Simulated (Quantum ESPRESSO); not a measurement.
# AlN (F-43m): what a setting does to the phonons, part 2 of 4

Which settings are enough for the phonons of AlN (F-43m)?

Quantum ESPRESSO 7.5; DFT LDA, scalar-relativistic, plane waves, PseudoDojo norm-conserving pseudopotentials.

So far. Step 2 (A first look): A gap of 3.3 eV opens on this mesh, so the crystal is taken as an insulator; the start stands at -4.8 GPa. Step 4 (Self-consistent run for the response): The cell stands at 0.017 GPa, close enough for phonons. The relaxed cell has a = 4.333 Å (conventional setting).

## Step 5: Zone-centre response

At q = 0 one unit cell holds all displacements; symmetry groups them into irreducible representations that are solved one by one. The response to a field gives ε∞ and the Born charges, which polar modes need.

Contents of ph.in:

```
phonons
&inputph
   prefix = 'x'
   outdir = './tmp'
   fildyn = 'g.dyn'
   tr2_ph = 1.0d-18
   epsil = .true.
/
0.000000000000 0.000000000000 0.000000000000
```

Started as:

```console
$ OMP_NUM_THREADS=1 mpirun -n 4 ph.x -nk 4 -in ph.in > ph.out
```

What it wrote:

```text
[banners, grids, parts of the stress and lines that vanish by symmetry left out]
[banner, memory and clock lines left out]
Program PHONON v.7.5

     ./tmp/x.save/

     IMPORTANT: XC functional enforced from input :
     Exchange-correlation= PW
                           (   1   4   0   0   0   0   0)
     Any further DFT definition will be discarded
     Please, verify this is what you really want

     G-vector sticks info

     Reading collected, re-writing distributed wavefunctions in ./tmp/

     Number and degeneracy of irreps per q-point
       N         xq(1)         xq(2)         xq(3)   N irreps
       1   0.000000000   0.000000000   0.000000000       2
        3   3

     Calculation of q =    0.0000000   0.0000000   0.0000000

     phonons

     bravais-lattice index     =            2
     lattice parameter (alat)  =       8.1882  a.u.
     unit-cell volume          =     137.2466 (a.u.)^3
     number of atoms/cell      =            2
     number of atomic types    =            2
     kinetic-energy cut-off    =      92.0000  Ry
     charge density cut-off    =     368.0000  Ry
     convergence threshold     =      1.0E-18
     beta                      =       0.7000
     number of iterations used =            4
     Exchange-correlation= PW
                           (   1   4   0   0   0   0   0)

     celldm(1)=    8.18818  celldm(2)=    0.00000  celldm(3)=    0.00000
     celldm(4)=    0.00000  celldm(5)=    0.00000  celldm(6)=    0.00000

     crystal axes: (cart. coord. in units of alat)
               a(1) = ( -0.5000  0.0000  0.5000 )
               a(2) = (  0.0000  0.5000  0.5000 )
               a(3) = ( -0.5000  0.5000  0.0000 )

     reciprocal axes: (cart. coord. in units 2 pi/alat)
               b(1) = ( -1.0000 -1.0000  1.0000 )
               b(2) = (  1.0000  1.0000  1.0000 )
               b(3) = ( -1.0000  1.0000 -1.0000 )

     Atoms inside the unit cell:

     Cartesian axes

     site n.  atom      mass           positions (alat units)
        1  Al     26.9815   tau(    1) = (    0.00000    0.00000    0.00000  )
        2  N      14.0070   tau(    2) = (   -0.75000    0.75000    0.75000  )

     Computing dynamical matrix for
                    q = (   0.0000000   0.0000000   0.0000000 )

     25 Sym.Ops. (with q -> -q+G )

     G cutoff =  624.9746  (  16361 G-vectors)     FFT grid: ( 36, 36, 36)
     number of k points=    29
                       cart. coord. in units 2pi/alat
        k(    1) = (   0.0000000   0.0000000   0.0000000), wk =   0.0039062
        k(    2) = (  -0.1250000   0.1250000  -0.1250000), wk =   0.0312500
        k(    3) = (  -0.2500000   0.2500000  -0.2500000), wk =   0.0312500
        [... further k-points left out ...]

     PseudoPot. # 1 for Al read from file:
     ./pseudo/Al.upf
     Pseudo is Norm-conserving + core correction, Zval =  3.0
     Using radial grid of 1854 points,  6 beta functions with:
                l(1) =   0
                l(2) =   0
                l(3) =   1
                l(4) =   1
                l(5) =   2
                l(6) =   2

     PseudoPot. # 2 for N  read from file:
     ./pseudo/N.upf
     Pseudo is Norm-conserving + core correction, Zval =  5.0
     Using radial grid of 1058 points,  4 beta functions with:
                l(1) =   0
                l(2) =   0
                l(3) =   1
                l(4) =   1

     Mode symmetry, T_d (-43m)  point group:

     Electric field:
     Dielectric constant
     Born effective charges as d Force / d E

     Atomic displacements:
     There are    2 irreducible representations

     Representation     1      3 modes -  To be done

     Representation     2      3 modes -  To be done

     Alpha used in Ewald sum =   2.8000

     Electric Fields Calculation

      iter #   1   av.it.:   6.7
      thresh= 1.000E-02 alpha_mix =  0.700 |ddv_scf|^2 =  2.534E-08

      iter #   2   av.it.:  11.9
      thresh= 1.592E-05 alpha_mix =  0.700 |ddv_scf|^2 =  2.124E-10

      iter #   3   av.it.:  12.3
      thresh= 1.458E-06 alpha_mix =  0.700 |ddv_scf|^2 =  1.589E-11

      iter #   4   av.it.:  12.3
      thresh= 3.986E-07 alpha_mix =  0.700 |ddv_scf|^2 =  1.491E-13

      iter #   5   av.it.:  11.4
      thresh= 3.861E-08 alpha_mix =  0.700 |ddv_scf|^2 =  2.550E-16

      iter #   6   av.it.:  12.2
      thresh= 1.597E-09 alpha_mix =  0.700 |ddv_scf|^2 =  1.864E-18

      iter #   7   av.it.:  12.4
      thresh= 1.365E-10 alpha_mix =  0.700 |ddv_scf|^2 =  2.016E-20

     End of electric fields calculation

          Dielectric constant in cartesian axis

          (       4.500016576       0.000000000      -0.000000000 )
          (      -0.000000000       4.500016576      -0.000000000 )
          (      -0.000000000      -0.000000000       4.500016576 )

          Effective charges (d Force / dE) in cartesian axis without acoustic sum rule applied (asr)

           atom    1  Al    Mean Z*:        2.52837
      Ex  (        2.52837        0.00000       -0.00000 )
      Ey  (        0.00000        2.52837       -0.00000 )
      Ez  (       -0.00000       -0.00000        2.52837 )
           atom    2  N     Mean Z*:       -2.53148
      Ex  (       -2.53148       -0.00000       -0.00000 )
      Ey  (        0.00000       -2.53148        0.00000 )
      Ez  (        0.00000        0.00000       -2.53148 )

          Effective charges Sum: Mean:       -0.00311
             -0.00311        0.00000       -0.00000
             -0.00000       -0.00311        0.00000
             -0.00000        0.00000       -0.00311

          Effective charges (d Force / dE) in cartesian axis with asr applied:
           atom    1  Al    Mean Z*:        2.52993
      E*x (        2.52993        0.00000        0.00000 )
      E*y (        0.00000        2.52993       -0.00000 )
      E*z (       -0.00000       -0.00000        2.52993 )
           atom    2  N     Mean Z*:       -2.52993
      E*x (       -2.52993       -0.00000       -0.00000 )
      E*y (       -0.00000       -2.52993        0.00000 )
      E*z (        0.00000        0.00000       -2.52993 )

     Representation #   1 modes #   1   2   3

     Self-consistent Calculation

      iter #   1   av.it.:   8.0
      thresh= 1.000E-02 alpha_mix =  0.700 |ddv_scf|^2 =  5.681E-07

      iter #   2   av.it.:  12.4
      thresh= 7.537E-05 alpha_mix =  0.700 |ddv_scf|^2 =  5.323E-09

      iter #   3   av.it.:  12.4
      thresh= 7.296E-06 alpha_mix =  0.700 |ddv_scf|^2 =  8.194E-11

      iter #   4   av.it.:  12.5
      thresh= 9.052E-07 alpha_mix =  0.700 |ddv_scf|^2 =  7.449E-13

      iter #   5   av.it.:  12.3
      thresh= 8.631E-08 alpha_mix =  0.700 |ddv_scf|^2 =  1.886E-15

      iter #   6   av.it.:  12.2
      thresh= 4.343E-09 alpha_mix =  0.700 |ddv_scf|^2 =  1.883E-17

      iter #   7   av.it.:  12.3
      thresh= 4.340E-10 alpha_mix =  0.700 |ddv_scf|^2 =  2.084E-19

     End of self-consistent calculation

     Convergence has been achieved

     Representation #   2 modes #   4   5   6

     Self-consistent Calculation

      iter #   1   av.it.:   5.8
      thresh= 1.000E-02 alpha_mix =  0.700 |ddv_scf|^2 =  3.421E-09

      iter #   2   av.it.:  12.6
      thresh= 5.849E-06 alpha_mix =  0.700 |ddv_scf|^2 =  2.193E-10

      iter #   3   av.it.:  12.2
      thresh= 1.481E-06 alpha_mix =  0.700 |ddv_scf|^2 =  3.766E-12

      iter #   4   av.it.:  12.4
      thresh= 1.941E-07 alpha_mix =  0.700 |ddv_scf|^2 =  3.215E-14

      iter #   5   av.it.:  12.9
      thresh= 1.793E-08 alpha_mix =  0.700 |ddv_scf|^2 =  1.587E-16

      iter #   6   av.it.:  12.8
      thresh= 1.260E-09 alpha_mix =  0.700 |ddv_scf|^2 =  6.140E-18

      iter #   7   av.it.:  12.6
      thresh= 2.478E-10 alpha_mix =  0.700 |ddv_scf|^2 =  1.800E-20

     End of self-consistent calculation

     Convergence has been achieved

     Number of q in the star =    1
     List of q in the star:
          1   0.000000000   0.000000000   0.000000000

          Dielectric constant in cartesian axis

          (       4.500016576       0.000000000      -0.000000000 )
          (      -0.000000000       4.500016576      -0.000000000 )
          (      -0.000000000      -0.000000000       4.500016576 )

          Effective charges (d Force / dE) in cartesian axis without acoustic sum rule applied (asr)

           atom    1  Al    Mean Z*:        2.52837
      Ex  (        2.52837        0.00000       -0.00000 )
      Ey  (        0.00000        2.52837       -0.00000 )
      Ez  (       -0.00000       -0.00000        2.52837 )
           atom    2  N     Mean Z*:       -2.53148
      Ex  (       -2.53148       -0.00000       -0.00000 )
      Ey  (        0.00000       -2.53148        0.00000 )
      Ez  (        0.00000        0.00000       -2.53148 )

          Effective charges Sum: Mean:       -0.00311
             -0.00311        0.00000       -0.00000
             -0.00000       -0.00311        0.00000
             -0.00000        0.00000       -0.00311

          Effective charges (d Force / dE) in cartesian axis with asr applied:
           atom    1  Al    Mean Z*:        2.52993
      E*x (        2.52993        0.00000        0.00000 )
      E*y (        0.00000        2.52993       -0.00000 )
      E*z (       -0.00000       -0.00000        2.52993 )
           atom    2  N     Mean Z*:       -2.52993
      E*x (       -2.52993       -0.00000       -0.00000 )
      E*y (       -0.00000       -2.52993        0.00000 )
      E*z (        0.00000        0.00000       -2.52993 )

     Diagonalizing the dynamical matrix

     q = (    0.000000000   0.000000000   0.000000000 )

 **************************************************************************
     freq (    1) =       0.028379 [THz] =       0.946628 [cm-1]
     freq (    2) =       0.028379 [THz] =       0.946628 [cm-1]
     freq (    3) =       0.028379 [THz] =       0.946628 [cm-1]
     freq (    4) =      20.070952 [THz] =     669.494906 [cm-1]
     freq (    5) =      20.070952 [THz] =     669.494906 [cm-1]
     freq (    6) =      20.070952 [THz] =     669.494906 [cm-1]
 **************************************************************************

     Mode symmetry, T_d (-43m)  point group:

     freq (   1-   3) =          0.9  [cm-1]   --> T_2  G_15 P_4   I+R
     freq (   4-   6) =        669.5  [cm-1]   --> T_2  G_15 P_4   I+R
```

It took 31 s on 4 MPI ranks of Arm Neoverse V1, shared host.

Numbers from this step:

* miss of the charge sum rule: 0.003110 e
* largest acoustic frequency at the zone centre before the sum rule: 0.95 cm⁻¹
* highest optical zone-centre mode (no LO-TO term): 669.5 cm⁻¹
* lowest optical zone-centre mode: 669.5 cm⁻¹
* mean high-frequency dielectric constant: 4.5
* largest Born charge in size (third of the trace): 2.531 e

Born charge (rows field, columns displacement), before the sum rule (e), principal values of the symmetric part by kind of site:

| atom | atoms with these values | low | middle | high | mean |
| --- | --- | --- | --- | --- | --- |
| Al1 | 1 | 2.53 | 2.53 | 2.53 | 2.53 |
| N2 | 1 | -2.53 | -2.53 | -2.53 | -2.53 |

In full for N2:

```
-2.53  0.00  0.00
 0.00 -2.53  0.00
 0.00  0.00 -2.53
```

High-frequency dielectric tensor:

```
4.50 0.00 0.00
0.00 4.50 0.00
0.00 0.00 4.50
```

The acoustic modes at Γ come out as far as 0.9 cm⁻¹ from zero, where they should vanish, a small numerical error; the Born charges miss their sum rule by 0.0031 e, which is good.

## Step 6: Zone-centre analysis

A rigid shift of the crystal must cost nothing, but grids and finite bases break this; the acoustic sum rule is imposed before the matrix is diagonalised again. With Born charges the intensities follow, and the static dielectric tensor.

Contents of dynmat.in:

```
&input
   fildyn = 'g.dyn'
   asr = 'simple'
   fileig = 'dynmat.eig'
   lperm = .true.
/
```

Started as:

```console
$ dynmat.x -in dynmat.in > dynmat.out
```

What it wrote:

```text
[banner, memory and clock lines left out]
Program DYNMAT v.7.5

     Reading Dynamical Matrix from file g.dyn
     ...Force constants read
     ...epsilon and Z* read
     A direction for q was not specified:TO-LO splitting will be absent

     Polarizability (A^3 units)
     multiply by 0.461537 for Clausius-Mossotti correction
         5.664546   -0.000000   -0.000000
         0.000000    5.664546   -0.000000
        -0.000000   -0.000000    5.664546

     IR activities are in (D/A)^2/amu units

# mode   [cm-1]    [THz]      IR
    1      0.00    0.0000    0.0000
    2      0.00    0.0000    0.0000
    3      0.00    0.0000    0.0000
    4    669.49   20.0709   16.0153
    5    669.49   20.0709   16.0153
    6    669.49   20.0709   16.0153

Electronic dielectric permittivity tensor (relative, adimensional)
         4.500017   -0.000000   -0.000000
         0.000000    4.500017   -0.000000
        -0.000000   -0.000000    4.500017

 ... with zone-center polar mode contributions
         8.247081    0.000000    0.000000
         0.000000    8.247081    0.000000
         0.000000    0.000000    8.247081
```

Run time: 0.46 s. Hardware: 1 thread.

Numbers from this step:

| Property | Result |
| --- | --- |
| mean static dielectric constant | 8.247 |

Unit eigenvectors of the mass-weighted matrix after the sum rule; no LO-TO term. The modes at Γ (shares of kinetic energy by element, %):

| mode | frequency (cm⁻¹) | symmetry | Al % | N % |
| --- | --- | --- | --- | --- |
| 1 | 0.0 | acoustic | 66 | 34 |
| 2 | 0.0 | acoustic | 66 | 34 |
| 3 | 0.0 | acoustic | 66 | 34 |
| 4 | 669.5 | T2 | 34 | 66 |
| 5 | 669.5 | T2 | 34 | 66 |
| 6 | 669.5 | T2 | 34 | 66 |

Displacements in mode 5 (669.5 cm⁻¹), the largest set to 1:
```
Al1  0.00  0.00 -0.52
N2   0.00  0.00  1.00
```

Degenerate modes summed, no LO-TO term. Lines of the infrared spectrum (strongest = 100):

| position (cm⁻¹) | lines merged | label | IR intensity, relative |
| --- | --- | --- | --- |
| 669 | 3 | T2 | 100 |

Static dielectric tensor (ions relaxed, fixed cell):

```
8.25 0.00 0.00
0.00 8.25 0.00
0.00 0.00 8.25
```

The rule moves no optical mode by more than 0.1 cm⁻¹.

## Step 7: The LO-TO splitting (1 0 0)

A longitudinal polar mode sets up a macroscopic field that stiffens it; the term hangs on the direction from which q goes to zero.

Contents of dynmat.in:

```
&input
   fildyn = 'g.dyn'
   asr = 'simple'
   fileig = 'dynmat.eig'
   q(1) = 1.0
   q(2) = 0.0
   q(3) = 0.0
/
```

Started as:

```console
$ dynmat.x -in dynmat.in > dynmat.out
```

What it wrote:

```text
[banner, memory and clock lines left out]
Program DYNMAT v.7.5

     Reading Dynamical Matrix from file g.dyn
     ...Force constants read
     ...epsilon and Z* read

     Polarizability (A^3 units)
     multiply by 0.461537 for Clausius-Mossotti correction
         5.664546   -0.000000   -0.000000
         0.000000    5.664546   -0.000000
        -0.000000   -0.000000    5.664546

     IR activities are in (D/A)^2/amu units

# mode   [cm-1]    [THz]      IR
    1     -0.00   -0.0000    0.0000
    2      0.00    0.0000    0.0000
    3      0.00    0.0000    0.0000
    4    669.49   20.0709   16.0153
    5    669.49   20.0709   16.0153
    6    906.34   27.1713   16.0153
```

Wall time 0.45 s (1 thread).

This step gave:

```
highest mode moved by the LO-TO term : 906.3 cm⁻¹
```

Zone-centre frequencies as printed; negative means imaginary. Modes:

| mode | frequency (cm⁻¹) |
| --- | --- |
| 1 | 0 |
| 2 | 0 |
| 3 | 0 |
| 4 | 669.5 |
| 5 | 669.5 |
| 6 | 906.3 |

The field moves one mode, from 670 to 906 cm⁻¹; the others stay.

## Step 8: Ground state, k mesh 4×4×4

The response is a sum over the zone, so the k mesh is scanned at a fixed cell.

Contents of scf.in:

```
&control
   calculation = 'scf'
   prefix = 'x'
   outdir = './tmp'
   pseudo_dir = './pseudo'
   tprnfor = .true.
   tstress = .true.
/
&system
   ibrav = 2
   celldm(1) = 8.18817556
   nat = 2
   ntyp = 2
   ecutwfc = 92.0
   occupations = 'fixed'
   nbnd = 6
/
&electrons
   conv_thr = 1.0d-12
   mixing_beta = 0.7
   electron_maxstep = 100
/
ATOMIC_SPECIES
 Al     26.9815  Al.upf
 N      14.0070  N.upf
ATOMIC_POSITIONS crystal
 Al     0.000000000   0.000000000   0.000000000
 N      0.750000000   0.750000000   0.750000000
K_POINTS automatic
 4 4 4 0 0 0
```

Started as:

```console
$ OMP_NUM_THREADS=1 mpirun -n 4 pw.x -nk 4 -in scf.in > scf.out
```

What it wrote:

```text
[banners, grids, parts of the stress and lines that vanish by symmetry left out]
[banner, memory and clock lines left out]
Program PWSCF v.7.5

[...]
kinetic-energy cutoff     =      92.0000  Ry
     charge density cutoff     =     368.0000  Ry
     scf convergence threshold =      1.0E-12
[...]
Exchange-correlation= SLA  PW   NOGX NOGC
                           (   1   4   0   0   0   0   0)
[...]
24 Sym. Ops. (no inversion) found
[...]
number of k points=     8
[...]
End of self-consistent calculation
[...]
highest occupied, lowest unoccupied level (ev):     6.9287   10.1686
!    total energy              =     -25.68143799 Ry
[...]
convergence has been achieved in  16 iterations
[...]
atom    1 type  1   force =     0.00000000    0.00000000   -0.00000000
     atom    2 type  2   force =     0.00000000    0.00000000    0.00000000
     Total force =     0.000000     Total SCF correction =     0.000000
[...]
total   stress  (Ry/bohr**3)                   (kbar)     P=        0.72
[...]
XML data file, charge density, pseudopotentials, collected wavefunctions
```

Run time: 1.8 s. Hardware: 4 MPI ranks; 6.8 s of CPU time.

## Step 9: Zone-centre response, k mesh 4×4×4

It starts from a fresh copy of the ground state of step 8.

ph.in, as its differences from that of step 5:

```diff
@@ -4,3 +4,3 @@
    outdir = './tmp'
-   fildyn = 'g.dyn'
+   fildyn = 's.dyn'
    tr2_ph = 1.0d-18
```

Started as:

```console
$ OMP_NUM_THREADS=1 mpirun -n 4 ph.x -nk 4 -in ph.in > ph.out
```

What it wrote:

```text
[banners, grids, parts of the stress and lines that vanish by symmetry left out]
[banner, memory and clock lines left out]
Program PHONON v.7.5

[...]
Exchange-correlation= PW
                           (   1   4   0   0   0   0   0)
[...]
kinetic-energy cut-off    =      92.0000  Ry
     charge density cut-off    =     368.0000  Ry
     convergence threshold     =      1.0E-18
[...]
Exchange-correlation= PW
                           (   1   4   0   0   0   0   0)
[...]
q = (   0.0000000   0.0000000   0.0000000 )
     25 Sym.Ops. (with q -> -q+G )
     G cutoff =  624.9746  (  16361 G-vectors)     FFT grid: ( 36, 36, 36)
     number of k points=     8
[...]
Mode symmetry, T_d (-43m)  point group:
[...]
Dielectric constant
[...]
End of electric fields calculation
          Dielectric constant in cartesian axis
          (       5.139020502       0.000000000      -0.000000000 )
[...]
Ey  (        0.00000        2.47382        0.00000 )
      Ez  (       -0.00000       -0.00000        2.47382 )
           atom    2  N     Mean Z*:       -2.77053
      Ex  (       -2.77053       -0.00000       -0.00000 )
      Ey  (       -0.00000       -2.77053        0.00000 )
      Ez  (       -0.00000        0.00000       -2.77053 )
          Effective charges Sum: Mean:       -0.29671
[...]
Effective charges (d Force / dE) in cartesian axis with asr applied:
           atom    1  Al    Mean Z*:        2.62218
[...]
atom    2  N     Mean Z*:       -2.62218
[...]
q = (    0.000000000   0.000000000   0.000000000 )
[...]
freq (    1) =       0.047365 [THz] =       1.579924 [cm-1]
     freq (    2) =       0.047365 [THz] =       1.579924 [cm-1]
     freq (    3) =       0.047365 [THz] =       1.579924 [cm-1]
     freq (    4) =      20.086676 [THz] =     670.019405 [cm-1]
     freq (    5) =      20.086676 [THz] =     670.019405 [cm-1]
     freq (    6) =      20.086676 [THz] =     670.019405 [cm-1]
[...]
Mode symmetry, T_d (-43m)  point group:
     freq (   1-   3) =          1.6  [cm-1]   --> T_2  G_15 P_4   I+R
     freq (   4-   6) =        670.0  [cm-1]   --> T_2  G_15 P_4   I+R
```

Wall time 9.4 s (4 MPI ranks).

## Step 10: Self-consistent run for the response, k mesh 6×6×6

scf.in, as its differences from that of step 8:

```diff
@@ -29,2 +29,2 @@
 K_POINTS automatic
- 4 4 4 0 0 0
+ 6 6 6 0 0 0
```

Started as:

```console
$ OMP_NUM_THREADS=1 mpirun -n 4 pw.x -nk 4 -in scf.in > scf.out
```

What it wrote:

```text
[banners, grids, parts of the stress and lines that vanish by symmetry left out]
[banner, memory and clock lines left out]
Program PWSCF v.7.5

[...]
kinetic-energy cutoff     =      92.0000  Ry
     charge density cutoff     =     368.0000  Ry
     scf convergence threshold =      1.0E-12
[...]
Exchange-correlation= SLA  PW   NOGX NOGC
                           (   1   4   0   0   0   0   0)
[...]
24 Sym. Ops. (no inversion) found
[...]
number of k points=    16
[...]
End of self-consistent calculation
[...]
highest occupied, lowest unoccupied level (ev):     6.9002   10.1686
!    total energy              =     -25.68408289 Ry
[...]
convergence has been achieved in  16 iterations
[...]
atom    1 type  1   force =     0.00000000    0.00000000   -0.00000000
     atom    2 type  2   force =     0.00000000    0.00000000    0.00000000
     Total force =     0.000000     Total SCF correction =     0.000000
[...]
total   stress  (Ry/bohr**3)                   (kbar)     P=        0.16
[...]
XML data file, charge density, pseudopotentials, collected wavefunctions
```

Wall time 2.6 s (4 MPI ranks); 10 s of CPU time.

[end of part 2 of 4]

[Host names and launcher messages were left out of these logs when they were recorded.]

[Logs are printed without paths, hosts, clocks, repeated set-up lines and the standing remarks that a program may print on its own settings, such as how far it seeks lower states.]

[Hosts, paths, dates, database ids (printed as entryN), source tags and the programs' standing remarks are cut or masked in the printed files.]
